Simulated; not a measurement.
**The hydrogen interstitial H_i (antibonding, by C) in SiC (P6_3mc) at charge 0**

Aim: the structure, spin and electronic states of H_i (antibonding, by C) in SiC (P6_3mc) with charge 0. The model is a cell of 108 host atoms with 1 H put in.

Main program and level: unnamed code; plane-wave PAW DFT, r2SCAN and HSE06; relaxation and single points of a defect supercell.

Most raw output is cut from this account.

In doubt: a hybrid run on one k-point (steps 3, 4), which bears on gaps, levels and energies.

### 1. The structure

The cell holds 109 atoms: 54 Si, 54 C and 1 H. Its edges and angles: a = 9.236 Å, b = 9.236 Å, c = 15.108 Å, α = 90.0°, β = 90.0°, γ = 120.0°. It derives from SiC (space group P6_3mc). Nearest the centre at fractional (0.491, 0.509, 0.566): H109 at 0.00 Å, C59 at 1.10 Å, Si51 at 1.84 Å, Si101 at 1.84 Å, Si53 at 1.84 Å, C57 at 2.27 Å, C23 at 2.27 Å, C71 at 2.27 Å.

Known beforehand: the electronic dielectric constant, (7.09, 7.09, 7.35), and the static one, (10.43, 10.43, 10.95), computed on the host (DFPT, PBEsol, on the r2SCAN cell), and a cell off the functional's own equilibrium shifts the ionic part.

The cell's shortest repeat is 9.2 Å.

Spin is on, and the cell's moment is fixed at 1 μB.

### 2. Geometry, r2SCAN

Each atom starts 0.05 Å or so off its site in a random direction: a symmetric start keeps its symmetry, and would miss off-centre moves and Jahn–Teller distortions. Forces are taken at one point at (¼, ¼, ¼). The electron count is odd, so at least one spin is unpaired; this run locks the moment at 1 μB.

q0_M1.relax/input.yaml reads:

```yaml
crystal:
  lattice:
    - [3.07866498, 0.0, 0.0]
    - [-1.53933249, 2.66620208, 0.0]
    - [0.0, 0.0, 15.1078644]
  atoms:
    - { symbol: Si, position: [0.333333, 0.666667, 0.832985] }
    - { symbol: Si, position: [0.666667, 0.333333, 0.332985] }
    - { symbol: Si, position: [0.666667, 0.333333, 0.666501] }
    - { symbol: Si, position: [0.333333, 0.666667, 0.166501] }
    - { symbol: Si, position: [0.0, 0.0, 0.499722] }
    - { symbol: Si, position: [0.0, 0.0, 0.999722] }
    - { symbol: C, position: [0.0, 0.0, 0.874367] }
    - { symbol: C, position: [0.0, 0.0, 0.374367] }
    - { symbol: C, position: [0.333333, 0.666667, 0.707997] }
    - { symbol: C, position: [0.666667, 0.333333, 0.207997] }
    - { symbol: C, position: [0.666667, 0.333333, 0.541528] }
    - { symbol: C, position: [0.333333, 0.666667, 0.041528] }
  supercell: [3, 3, 1]
  defects:
    - { interstitial: { symbol: H, position: [0.490717, 0.509283, 0.565909] } }
basis:
  ecutwfc: 500
  xc_grid: 2
hamiltonian:
  xc: r2scan
  pseudopotentials: { kind: paw, paw: { folder: soft_1 } }
kpoints:
  mp_grid: { grid: [1, 1, 1], shift: [0.25, 0.25, 0.25] }
magnetization:
  spin_polarized: true
  initial_magnetization: 1
  spin_locking: { lock_magnetization: hard }
scf:
  occupations: { method: fixed }
  max_iter: 80
output:
  forces: true
  charged_corrections:
    epsilon: [7.09, 7.09, 7.35]
    static_epsilon: [10.43, 10.43, 10.95]
    defect_position: [0.490717, 0.509283, 0.565916]
relax:
  f_tol: 0.02
  max_steps: 60
  random_displacement: { amplitude: 0.05, seed: 3825 }
checkpoint:
  write: "../q0_M1.relax.run"
  compress: false
  write_wavefunctions: true
  write_every: 100000
```

Launch:

```sh
$ dft run input.yaml --threads 8 --pin off --max-ram 18841MiB --backend cpu --events-out ev --progress --plain --runs-dir out
```

Run time: 4.3 min. Hardware: 8 threads of Arm Neoverse V1, shared host; peak memory 5.4 GiB; 32 min of CPU time.

Step by step:

```csv
step,energy less that of the first step (eV),largest force component (eV/Å)
1,0.0000,3.6715
2,-3.2982,1.3531
3,-3.6851,7.2002
4,-4.3184,0.8018
5,-4.3410,0.0490
6,-4.3421,0.0179
```

The atoms that moved most (Å, from the sites as typed, ahead of the random displacement, the mean shift of all atoms taken out):

```csv
atom,dx,dy,dz,length
Si53,-0.083,-0.079,-0.063,0.131
Si51,0.051,-0.027,0.114,0.128
Si101,0.027,0.108,-0.058,0.125
H109,-0.065,0.009,-0.016,0.068
C59,-0.038,0.028,0.023,0.053
C92,-0.034,0.021,0.012,0.042
C93,0.030,0.003,0.018,0.035
C104,-0.014,0.023,-0.020,0.033
```

The largest force component ends at 0.0179 eV/Å, within the tolerance of 0.02 eV/Å. The energy fell by 4.34 eV, counted from the randomly displaced start.

Neighbours of H109 at the end:

```csv
atom,distance (Å)
C59,1.102
Si53,1.941
Si101,1.977
Si51,2.015
C23,2.216
C71,2.249
C57,2.259
Si65,2.657
Si15,2.671
Si63,2.699
```

### 3. Geometry, HSE06

A change of functional changes the forces, most of all where a carrier localises, so the structure is relaxed again under HSE06.

q0_M1.hrelax/input.yaml reads:

```yaml
crystal:
  checkpoint: "../q0_M1.relax.run"
  host: checkpoint
basis:
  ecutwfc: 420
  xc_grid: 2
hamiltonian:
  xc: hse06
  pseudopotentials: { kind: paw, paw: { folder: soft_1 } }
kpoints:
  mp_grid: { grid: [1, 1, 1], shift: [0.25, 0.25, 0.25] }
magnetization:
  spin_polarized: true
  initial_magnetization: 1
  spin_locking: { lock_magnetization: hard }
scf:
  occupations: { method: fixed }
  max_iter: 80
output:
  forces: true
  charged_corrections:
    epsilon: [7.09, 7.09, 7.35]
    static_epsilon: [10.43, 10.43, 10.95]
    defect_position: [0.490717, 0.509283, 0.565916]
relax:
  f_tol: 0.03
  max_steps: 40
  escape_saddle: false
checkpoint:
  write: "../q0_M1.hrelax.run"
  compress: false
  write_wavefunctions: true
  write_every: 100000
```

Elapsed: 1.9 h, on 8 threads; peak memory 6.5 GiB; 14 h of CPU time.

The steps of the relaxation:

```csv
step,energy less that of the first step (eV),largest force component (eV/Å)
1,0.0000,0.1121
2,-0.0012,0.0539
3,-0.0016,0.0361
4,-0.0018,0.0331
5,-0.0034,0.1779
6,-0.0047,0.4564
7,-0.0102,0.4136
8,-0.0220,0.2505
9,-0.0490,0.5244
10,-0.0769,0.4906
11,-0.2092,0.7840
12,-0.2432,2.2219
13,-0.3709,0.3548
14,-0.3855,0.2136
15,-0.3885,0.0486
16,-0.3887,0.0557
17,-0.3894,0.0175
```

The atoms that moved most (Å):

```csv
atom,dx,dy,dz,length
H109,0.899,-0.490,0.449,1.117
Si51,-0.050,0.026,0.535,0.538
C59,0.021,-0.019,-0.299,0.300
C57,-0.068,0.040,0.032,0.085
Si53,0.036,0.068,-0.013,0.079
Si101,-0.041,-0.062,-0.018,0.076
C92,0.027,-0.018,-0.058,0.067
Si89,0.015,-0.005,-0.060,0.062
```

The largest force component ends at 0.0175 eV/Å, within the tolerance of 0.03 eV/Å. The energy fell by 0.39 eV.

Neighbours of H109 at the end:

```csv
atom,distance (Å)
C59,1.078
Si51,1.738
Si101,2.337
Si53,2.338
Si89,2.395
C57,2.475
C93,2.558
C45,2.559
```

Among the bonds that opened: Si51–C59 1.98 to 2.81 Å.

### 4. Levels and charges at this geometry

This run also reports how far each state near the gap is spread, and the spin density at the nuclei.

q0_M1.hybq/input.yaml reads:

```yaml
crystal:
  checkpoint: "../q0_M1.hrelax.run"
  host: checkpoint
basis:
  ecutwfc: 420
  xc_grid: 2
hamiltonian:
  xc: hse06
  pseudopotentials: { kind: paw, paw: { folder: soft_1 } }
kpoints:
  mp_grid: { grid: [1, 1, 1], shift: [0.25, 0.25, 0.25] }
magnetization:
  spin_polarized: true
  initial_magnetization: 1
  spin_locking: { lock_magnetization: hard }
scf:
  occupations: { method: fixed }
  max_iter: 80
output:
  forces: true
  charged_corrections:
    epsilon: [7.09, 7.09, 7.35]
    static_epsilon: [10.43, 10.43, 10.95]
    defect_position: [0.490717, 0.509283, 0.565916]
  eigenvalues: true
  eigenstates: { localisation: true }
  populations: true
  efg: {}
  write_density: true
  write_potential: true
  volumetric_format: npy
checkpoint:
  read: "../q0_M1.hrelax.run"
  write: "../q0_M1.hybq.run"
  compress: false
  write_wavefunctions: false
  write_every: 100000
```

It took 6.5 min on 8 threads; peak memory 5.1 GiB.

States next to the filling edge at the first k-point, on the run's own zero (eigenstates.tsv). The participation number counts the atoms that a state is spread over, of 109; bands count from 0.

```csv
spin,band,energy (eV),occupation,participation,largest share on,share
down,210,8.102,1.00,77.4,C84,0.02
down,211,8.235,1.00,72.5,C20,0.03
down,212,8.361,1.00,75.0,C106,0.02
down,213,8.395,1.00,73.5,C46,0.03
down,214,8.439,1.00,82.2,C72,0.02
down,215,8.602,1.00,81.1,C34,0.02
down,216,12.008,0.00,31.0,Si51,0.14
down,217,12.357,0.00,95.1,Si40,0.02
down,218,12.508,0.00,66.9,Si64,0.03
down,219,12.671,0.00,93.7,Si75,0.02
down,220,12.834,0.00,95.7,Si39,0.02
up,211,8.225,1.00,72.6,C20,0.03
up,212,8.352,1.00,75.5,C106,0.03
up,213,8.386,1.00,73.5,C46,0.03
up,214,8.430,1.00,82.9,C72,0.02
up,215,8.592,1.00,80.7,C34,0.02
up,216,10.869,1.00,12.9,Si51,0.24
up,217,12.348,0.00,96.6,Si40,0.02
up,218,12.454,0.00,67.1,Si64,0.03
up,219,12.656,0.00,95.2,Si75,0.02
up,220,12.771,0.00,82.0,Si39,0.02
up,221,13.055,0.00,98.6,Si17,0.02
```

Under HSE06 at one point at (¼, ¼, ¼), the highest filled state is spin up, spread over 13 of 109 atoms, and the lowest empty one, 1.14 eV above it, is spin down, spread over 31 of 109 atoms.

Valence electrons by atom (Löwdin), nearest atoms first, with the excess over far atoms of the same element, which can also hold differences between inequivalent host sites (the log counts sites from 0):

```csv
atom,distance from the centre (Å),electrons,excess
H109,1.05,0.863,-
C59,1.21,4.864,-0.092
Si101,1.91,2.953,-0.011
Si53,1.91,2.953,-0.011
C71,2.28,4.950,-0.006
C23,2.28,4.950,-0.006
C57,2.31,4.948,-0.008
Si51,2.40,3.134,0.169
```

The largest moments in the atoms' spheres: Si51 0.07, C31 0.01, C43 0.01, C91 0.01, C67 0.01, C55 0.01 μB.

Contact couplings A = (2/3) μ0 ge μB gN μN ρs / (2S h), for each element's most abundant magnetic isotope:

```csv
atom,isotope,distance from the centre (Å),contact spin density (e/Å³),A (MHz)
Si51,29Si,2.40,1.05,-138.8
C59,13C,1.21,0.258,43.0
C57,13C,2.31,0.144,24.0
Si49,29Si,4.14,0.178,-23.4
C43,13C,6.27,0.119,19.8
C67,13C,5.31,0.119,19.8
C31,13C,6.27,0.115,19.2
C9,13C,3.82,0.105,17.5
C105,13C,3.82,0.105,17.5
C91,13C,5.47,0.0950,15.8
```

Spin density in the ac plane at fractional y = 0.509, through the centre, with atoms of Si and C within 0.45 Å of it.

Ten even steps from '_' (-0.01 e/Å³) to '@' (0.13 e/Å³), each cell a mean:
```
____________________________________________________
____________________________________________________
____________________________________________________
____________________________......__________________
________________________..--++++++--..______________
__________________....____--##@@%%--________________
____________________..______..::..______..__________
__________________________..........________________
__________________________..........________________
____________________________________________________
____________________________......__________________
____________________________________________________
____________________________________________________
____________________________________________________
____________________________________________________
____________________________________________________
____________________________________________________
____________________________________________________
____________________________________________________
____________________________________________________
____________________________________________________
____________________________________________________
____________________________________________________
____________________________________________________
```
Columns run along a (9.2 Å), rows up along c (15.1 Å). Atoms in or near the plane, at fractional coordinates: Si at (0.11, 0.83), Si at (0.11, 0.17), C at (0.11, 0.71), C at (0.11, 0.04), Si at (0.44, 0.84), Si at (0.44, 0.17), C at (0.44, 0.71), C at (0.44, 0.04), Si at (0.78, 0.84), Si at (0.78, 0.17), C at (0.78, 0.71), C at (0.78, 0.04).

Valence density in the ac plane at fractional y = 0.509, through the centre, with atoms of Si and C within 0.45 Å of it. It is the smooth field of the valence electrons, not physical close to the nuclei.

Ten even steps from '0' (0.1 e/Å³) to '9' (1.5 e/Å³), each cell a mean:
```
11111000011110000011110000
00000000000000000000000000
11111000011111000111111000
11111100111111101111111101
11111000011111111111110000
13432000124432211234421000
48985211369975212479963112
57876312467754212357764213
21112211211111111111112112
10000233100000231000001332
10001477310002464100013775
20002476410013797310013675
00000111100001232100001111
00000000000000000000000000
00000121100001111000001121
10001222110001222100011222
00000111100001111100001111
10001233200001232100002332
32123576531124676421134675
42124666541135666531145666
21112111221122111221122111
13431000024431000124421000
37983100148962000259951001
36873100147852101258842001
```
Columns run along a (9.2 Å), rows up along c (15.1 Å). Atoms in or near the plane, at fractional coordinates: Si at (0.11, 0.83), Si at (0.11, 0.17), C at (0.11, 0.71), C at (0.11, 0.04), Si at (0.44, 0.84), Si at (0.44, 0.17), C at (0.44, 0.71), C at (0.44, 0.04), Si at (0.78, 0.84), Si at (0.78, 0.17), C at (0.78, 0.71), C at (0.78, 0.04).

Electrostatic potential energy in the ac plane at fractional y = 0.509, through the centre, with atoms of Si and C within 0.45 Å of it. With pseudopotentials it is smooth inside the atoms' cores, unlike the true potential.

Ten even steps from '0' (-25 eV) to '9' (13 eV), each cell a mean:
```
99999999999999999999999999
99999999999999999999999999
86568999975568999875579999
50004899720016999610027998
51015899841126899731147998
87778999987778767887789999
73027877861045101551058778
64246300464367313674364102
79998412589999878999985213
99999878899999889999998878
99999734899999757999998436
99999755899998515899998557
99999999999999888999999999
99999999999999999999999999
99999877899998777899998778
79997200489986101689984102
79997311589986212689985213
99999878899999878999998878
86568634786578535876677436
50004655630016646610026556
51015899841027999720148998
97678999987689999986789999
83028999971048999951169999
85248999973268999963379999
```
Columns run along a (9.2 Å; values clipped at the 3rd and 97th percentile), rows up along c (15.1 Å). Atoms in or near the plane, at fractional coordinates: Si at (0.11, 0.83), Si at (0.11, 0.17), C at (0.11, 0.71), C at (0.11, 0.04), Si at (0.44, 0.84), Si at (0.44, 0.17), C at (0.44, 0.71), C at (0.44, 0.04), Si at (0.78, 0.84), Si at (0.78, 0.17), C at (0.78, 0.71), C at (0.78, 0.04).

### 5. Summary of results

- charge: 0
- total moment: 1.00 μB, locked in the input
- energy gained in the first finished relaxation of this state as set up: 4.34 eV, from the start as set up
- largest displacement from the places given at the start (HSE06): 1.06 Å, counted against the far atoms
- neighbours of H109 (HSE06): C 1.08, Si 1.74, Si 2.34, Si 2.34, Si 2.39, C 2.48 Å
- highest filled state at the first k-point: spin up, spread over 13 of 109 atoms
- lowest empty state at the first k-point: 1.14 eV above it, spin down, spread over 31 of 109 atoms
- largest moment in an atom's sphere: 0.07 μB on Si51, 2.4 Å from the centre
- largest contact hyperfine coupling: -139 MHz (29Si, Si51)

In words: At charge 0 the cell relaxes by 4.34 eV from its start (a figure that depends in part on that start) in its first finished relaxation; after the last one (HSE06) atoms stand up to 1.06 Å from the places given at the start; at the first k-point the highest filled state is spread over 13 of 109 atoms and the lowest empty one lies 1.14 eV above it. The energy fell by 4.342 eV from the randomly displaced start; against the sites as typed, Si53 ends farthest off, by 0.13 Å, once the mean shift is taken out. Under HSE06, from the first step to the last the energy fell by 0.389 eV, and the largest move was 1.12 Å (H109). Limits: one k-point off the zone centre stands for the whole zone.

[Logs are printed without paths, hosts, clocks, repeated set-up lines and the standing remarks that a program may print on its own settings, such as how far it seeks lower states.]

[Hosts, paths, dates, database ids (printed as entryN), source tags and the programs' standing remarks are cut or masked in the printed files.]

[A defect's name tells the site on which it was built; relaxed atoms can leave that site.]

[For some hosts the program warned that the k-mesh of the response run may be too coarse for force constants and the static dielectric constant; such warnings are not shown here.]
